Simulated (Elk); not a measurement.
# Collinear magnetic orders of NaFeAs with Elk, part 2 of 2

A self-consistent run ends on one state, which hangs on the start. Several orders of NaFeAs are started in Elk and their energies compared.

Elk 11.2.3 (patched build); PBE; all-electron APW+lo, Dirac cores, scalar-relativistic bands.

So far. Step 2 (Run 1 (ferro ++)): After 23 cycles the largest moment stands at 2.19 μB.

### Step 3. Start 2: antiferro +-

An opposed order shows whether the pairs that it reverses prefer unlike signs.

File elk.in:

```
tasks
  0

xctype
  20

rgkmax
  7.0

nempty
  8

swidth
  0.003675

reducebf
  0.5

epsengy
  1e-05

maxscl
  100

lmaxi
  3

spinpol
  .true.

sppath
  './'

avec
  7.32602923959 0.00000000000 0.00000000000
  0.00000000000 7.32602923959 0.00000000000
  0.00000000000 0.00000000000 13.83688881368

atoms
  3
  'Na.in'
  2
  0.0000000000 0.5000000000 0.3571843000   0.000000 0.000000 0.000000
  0.5000000000 0.0000000000 0.6428157000   0.000000 0.000000 0.000000
  'Fe.in'
  2
  0.0000000000 0.0000000000 0.0000000000   0.000000 0.000000 -0.140000
  0.5000000000 0.5000000000 0.0000000000   0.000000 0.000000 0.140000
  'As.in'
  2
  0.5000000000 0.0000000000 0.2137191700   0.000000 0.000000 0.000000
  0.0000000000 0.5000000000 0.7862808300   0.000000 0.000000 0.000000

ngridk
  10 10 6
```

Started as:

```console
> OMP_NUM_THREADS=4 elk
```

Numbers of over 12 decimals in the logs are rounded to 6 here.

What it wrote:

```text
Warning(init1): few empty states an atom for a second variation :    8.000000000
 they are its basis, with spin, DFT+U, afieldc (12 by default), in Hartree-Fock and RDMFT; 30 and more for pressures
Warning(gndstate): core states of species 3 leak from the muffin-tin :   0.2206705449E-03

--- INFO.OUT ---
┌─────────────────────────┐
│ Elk code version 11.2.3 │
└─────────────────────────┘

All units are atomic (Hartree, Bohr, etc.)

┌─────────────────────────────────────────────────┐
│ Ground-state run starting from atomic densities │
└─────────────────────────────────────────────────┘

Lattice vectors :
   7.326029240       0.000000000       0.000000000
   0.000000000       7.326029240       0.000000000
   0.000000000       0.000000000       13.83688881

Species : 1 (Na)
 parameters loaded from : Na.in
 name : sodium
 nuclear charge    :   -11.00000000
 electronic charge :    11.00000000
 atomic mass :    41907.78703
 muffin-tin radius :    2.200000000
 number of radial points in muffin-tin :    793
 inner part over the whole radius :   0.9883648912E-02
 number on inner part of muffin-tin    :    551
 approximate nuclear radius :   0.5574345702E-04
 number of mesh points to nuclear radius :    238
 atomic positions (lattice), magnetic fields (Cartesian) :
  1 :   0.25000000  0.25000000  0.35718430    0.00000000  0.00000000  0.00000000
  2 :  -0.25000000 -0.25000000 -0.35718430    0.00000000  0.00000000  0.00000000

Species : 2 (Fe)
 parameters loaded from : Fe.in
 name : iron
 nuclear charge    :   -26.00000000
 electronic charge :    26.00000000
 atomic mass :    101799.2075
 muffin-tin radius :    2.328866903
 number of radial points in muffin-tin :    993
 inner part over the whole radius :   0.9984569686E-02
 number on inner part of muffin-tin    :    700
 approximate nuclear radius :   0.7160107270E-04
 number of mesh points to nuclear radius :    332
 atomic positions (lattice), magnetic fields (Cartesian) :
  1 :   0.25000000 -0.25000000  0.00000000    0.00000000  0.00000000 -0.14000000
  2 :  -0.25000000  0.25000000  0.00000000    0.00000000  0.00000000  0.14000000

Species : 3 (As)
 parameters loaded from : As.in
 name : arsenic
 nuclear charge    :   -33.00000000
 electronic charge :    33.00000000
 atomic mass :    136573.7220
 muffin-tin radius :    2.328866903
 number of radial points in muffin-tin :    993
 inner part over the whole radius :   0.9949451325E-02
 number on inner part of muffin-tin    :    702
 approximate nuclear radius :   0.7712558785E-04
 number of mesh points to nuclear radius :    342
 atomic positions (lattice), magnetic fields (Cartesian) :
  1 :  -0.25000000 -0.25000000  0.21371917    0.00000000  0.00000000  0.00000000
  2 :   0.25000000  0.25000000 -0.21371917    0.00000000  0.00000000  0.00000000

Total number of atoms per unit cell :    6
Total muffin-tin volume :    300.8370955
 ratio of muffin-tin to unit cell volume :   0.4050938412

Spin treatment :
 spin-polarised
 global magnetic field (Cartesian) :    0.000000000       0.000000000       0.000000000
 collinear magnetisation in z-direction

Number of Bravais lattice symmetries :   16
Number of crystal symmetries         :   16
Crystal has inversion symmetry
Real symmetric eigensolver will be used

k-point grid :     10    10     6
k-point offset :    0.000000000       0.000000000       0.000000000
k-point set is reduced with full crystal symmetry group
Total number of k-points :       84

Muffin-tin radius times maximum |G+k| :    7.000000000
 using average radius
Maximum |G+k| for APW functions       :    3.062236097
Maximum (1/2)|G+k|²                   :    4.688644956
Maximum |G| for potential and density :    12.00000000
Constant for pseudocharge density :    7
 order of it for each species :   14  14  14
 order of it for pair densities of each species (exact exchange by exxq0 0: 14) :    9  10  10
Radial integration step length :    1

G-vector grid sizes :     28    28    54
Number of G-vectors :    21621

Maximum angular momentum used for
 APW functions            :    8
 outer part of muffin-tin :    6
 inner part of muffin-tin :    3

Number of empty states         :     48
Total number of valence states :    178
Total number of core states    :     60

Third-order local-orbitals added for an l without core states : T
Total number of local-orbitals :    108

Exchange-correlation functional :     20     0     0
 Perdew-Burke-Ernzerhof, Phys. Rev. Lett. 77, 3865 (1996)
 gradient requirement :    1
 generalised gradient approximation (GGA)

Smearing type :    3
 Fermi-Dirac
Smearing width :   0.3675000000E-02
Effective electronic temperature (K) :    1160.473216

Mixing type :    3
 Broyden mixing, J. Phys. A: Math. Gen. 17, L317 (1984)

Kohn-Sham potential initialised from atomic data

┌──────────────────────────────┐
│ Self-consistent loop started │
└──────────────────────────────┘

┌─────────────────┐
│ Loop number : 1 │
└─────────────────┘

Energies :
 Fermi                       :     0.64786666967819E-01
 sum of occupied eigenvalues :     -4270.3877312514
 electron kinetic            :      7534.0426354837
 core electron kinetic       :      6785.7301145443
 Coulomb                     :     -14618.559271689
 Coulomb potential           :     -11366.546921759
 nuclear-nuclear             :     -853.08966517407
 electron-nuclear            :     -16188.856123872
 Hartree                     :      2423.3865173564
 Madelung                    :     -8935.2858108096
 xc potential                :     -437.67981990763
 xc effective B-field        :    -0.152369
 external B-field            :      0.000000
 exchange                    :     -302.79495570144
 correlation                 :     -6.454542
 electron entropic           :    -0.42801504012153E-02
 total energy                :     -7393.7704137840
 (external B-field energy excluded from total)

Density of states at Fermi energy :    93.93156980
 (states/Hartree/unit cell)

Estimated indirect band gap :   0.5097594611E-03
 from k-point 39 to k-point 18
Estimated direct band gap   :   0.6992756046E-02
 at k-point 64

Charges :
 core                        :    60.00000000
 valence                     :    80.00000000
 interstitial                :    6.749612063
 muffin-tins (core leakage)
  species : 1 (Na)
   atom 1                    :    10.02144026     ( -0.9715865668E-07)
   atom 2                    :    10.02144026     ( -0.9715865668E-07)
  species : 2 (Fe)
   atom 1                    :    25.42123203     ( -0.2240764800E-06)
   atom 2                    :    25.42123203     ( -0.2240764800E-06)
  species : 3 (As)
   atom 1                    :    31.18252168     (  0.2250929517E-03)
   atom 2                    :    31.18252168     (  0.2250929517E-03)
 total in muffin-tins        :    133.2503879
 total calculated charge     :    139.9991293
 total charge                :    140.0000000
 error                       :   0.8706980602E-03

Moments :
 interstitial                :   0.3371590876E-17
 muffin-tins
  species : 1 (Na)
   atom 1                    :  -0.8844412704E-20
   atom 2                    :   0.8844412704E-20
  species : 2 (Fe)
   atom 1                    :    1.991573434
   atom 2                    :   -1.991573434
  species : 3 (As)
   atom 1                    :  -0.3462911197E-19
   atom 2                    :   0.3462911197E-19
 total in muffin-tins        :    0.000000000
 total moment                :   0.3371590876E-17

[... earlier loops left out ...]

┌──────────────────┐
│ Loop number : 22 │
└──────────────────┘

Energies :
 Fermi                       :     0.189755
 sum of occupied eigenvalues :     -4256.6588217746
 electron kinetic            :      7528.9195936019
 core electron kinetic       :      6785.4957781929
 Coulomb                     :     -14613.185931923
 Coulomb potential           :     -11384.945329271
 nuclear-nuclear             :     -853.08966517407
 electron-nuclear            :     -16159.479940155
 Hartree                     :      2399.3836734064
 Madelung                    :     -8920.7132672870
 xc potential                :     -400.43346316829
 xc effective B-field        :    -0.199623
 external B-field            :      0.000000
 exchange                    :     -302.00373718979
 correlation                 :     -6.439723
 electron entropic           :    -0.53151911701007E-02
 total energy                :     -7392.7151136658
 (external B-field energy excluded from total)

Density of states at Fermi energy :    116.1513198
 (states/Hartree/unit cell)

Estimated indirect band gap :   0.1502222045E-02
 from k-point 60 to k-point 39
Estimated direct band gap   :   0.6178204725E-02
 at k-point 39

Charges :
 core                        :    60.00000000
 valence                     :    80.00000000
 interstitial                :    7.428116452
 muffin-tins (core leakage)
  species : 1 (Na)
   atom 1                    :    10.07777085     ( -0.9715865579E-07)
   atom 2                    :    10.07777085     ( -0.9715865579E-07)
  species : 2 (Fe)
   atom 1                    :    24.82978612     ( -0.2240765227E-06)
   atom 2                    :    24.82978612     ( -0.2240765227E-06)
  species : 3 (As)
   atom 1                    :    31.37838480     (  0.2206705449E-03)
   atom 2                    :    31.37838480     (  0.2206705449E-03)
 total in muffin-tins        :    132.5718835
 total calculated charge     :    139.9991202
 total charge                :    140.0000000
 error                       :   0.8797644885E-03

Moments :
 interstitial                :  -0.5164483142E-17
 muffin-tins
  species : 1 (Na)
   atom 1                    :   0.8413997612E-20
   atom 2                    :  -0.8413997612E-20
  species : 2 (Fe)
   atom 1                    :    2.257499318
   atom 2                    :   -2.257499318
  species : 3 (As)
   atom 1                    :   0.4809962905E-19
   atom 2                    :  -0.4809962905E-19
 total in muffin-tins        :    0.000000000
 total moment                :  -0.5164483142E-17

┌──────────────────────────────┐
│ Self-consistent loop stopped │
└──────────────────────────────┘

Warning : core states of species 3 leak from the muffin-tin :   0.2206705449E-03

Wrote STATE.OUT
```

Wall time 13 min (4 threads of Arm Neoverse V1, shared host); peak memory 0.58 GiB; 50 min of CPU time.

Spin moment in the muffin-tin sphere by atom:

| atom | spin moment in the muffin-tin sphere (μB) |
| --- | --- |
| Na1 | 0.00 |
| Na2 | 0.00 |
| Fe3 | 2.26 |
| Fe4 | -2.26 |
| As5 | 0.00 |
| As6 | 0.00 |

Read from the output:

```yaml
density_of_states_at_the_fermi_level: 4.268 states/eV/cell
moment_between_the_spheres: 0 μB
magnetization: 0 μB
final_state: antiferromagnetic
```

It lies 41.6 meV a seeded atom under the first start, and its largest moment is 2.26 μB against 2.19 μB.

### Step 4. Start 3: no spin polarisation

A run without seeds gives the energy of the state without moments.

elk.in, as its differences from that of step 3:

```diff
@@ -15,5 +15,2 @@
 
-reducebf
-  0.5
-
 epsengy
@@ -26,5 +23,2 @@
   3
-
-spinpol
-  .true.
 
@@ -46,4 +40,4 @@
   2
-  0.0000000000 0.0000000000 0.0000000000   0.000000 0.000000 -0.140000
-  0.5000000000 0.5000000000 0.0000000000   0.000000 0.000000 0.140000
+  0.0000000000 0.0000000000 0.0000000000   0.000000 0.000000 0.000000
+  0.5000000000 0.5000000000 0.0000000000   0.000000 0.000000 0.000000
   'As.in'
```

Started as:

```console
> OMP_NUM_THREADS=4 elk
```

What it wrote:

```text
Warning(gndstate): core states of species 3 leak from the muffin-tin :   0.2198493863E-03

--- INFO.OUT ---
┌─────────────────────────┐
│ Elk code version 11.2.3 │
└─────────────────────────┘

All units are atomic (Hartree, Bohr, etc.)

┌─────────────────────────────────────────────────┐
│ Ground-state run starting from atomic densities │
└─────────────────────────────────────────────────┘

Lattice vectors :
   7.326029240       0.000000000       0.000000000
   0.000000000       7.326029240       0.000000000
[...]
atom 2                    :    24.86266169     ( -0.2240768477E-06)
  species : 3 (As)
   atom 1                    :    31.34860844     (  0.2198493863E-03)
   atom 2                    :    31.34860844     (  0.2198493863E-03)
 total in muffin-tins        :    132.5763436
 total calculated charge     :    139.9991387
 total charge                :    140.0000000
 error                       :   0.8613337809E-03

┌──────────────────────────────┐
│ Self-consistent loop stopped │
└──────────────────────────────┘

Warning : core states of species 3 leak from the muffin-tin :   0.2198493863E-03

Wrote STATE.OUT

[key lines of the parts left out:]
total energy                :     -7392.6970122804
```

It took 97 s on 4 threads; peak memory 0.3 GiB; 6.4 min of CPU time.

This step gave:

```
density of states at the Fermi level : 6.203 states/eV/cell
final state                          : non-magnetic (no spin polarisation)
```

It lies 205 meV a seeded atom over the first start.

### Step 5. Energies of the orders

These are free energies at a smearing of 0.1 eV, so its entropy term is in the differences. They are divided by the number of seeded atoms, so that cells of unlike size compare.

Orders:

| start | final state | typed order kept | energy over the lowest (meV a seeded atom) | largest sphere moment (μB) | net moment (μB a primitive cell) | DOS at the Fermi level (states/eV a primitive cell) | mesh matched | CPU time (s) |
| --- | --- | --- | --- | --- | --- | --- | --- | --- |
| ferro ++ | ferromagnetic | yes | 41.61 | 2.195 | 4.345 | 4.401 | yes | 3141 |
| antiferro +- | antiferromagnetic | yes | 0 | 2.257 | 0 | 4.268 | yes | 3003 |
| no spin polarisation | non-magnetic | - | 246.3 | 0 | 0 | 6.203 | yes | 381.7 |

### Step 6. What came out

```
lowest state found                 : antiferromagnetic (typed antiferro +-)
largest site moment                : 2.26 μB
next state                         : ferromagnetic, 41.6 meV a seeded atom higher
energy gained by spin polarisation : 246 meV a seeded atom
```

The lowest state found is antiferromagnetic, reached from the start antiferro +-, with moments up to 2.26 μB. The next state costs 42 meV a seeded atom. Forming the largest moments gains far more than ordering them, so they should outlast the ordering temperature. Only 3 starts are shown; other collinear patterns, canted and longer-period orders are not.

[Logs and program files are shortened in this print: banners, set-up blocks, solver, clock and traceback lines can be left out without a mark of their own.]

[Logs are printed without paths, hosts, clocks, repeated set-up lines and the standing remarks that a program may print on its own settings, such as how far it seeks lower states.]

[Hosts, paths, dates, database ids (printed as entryN), source tags and the programs' standing remarks are cut or masked in the printed files.]

[Where a cell is said to come from a database of computed structures, the database is the Materials Project.]
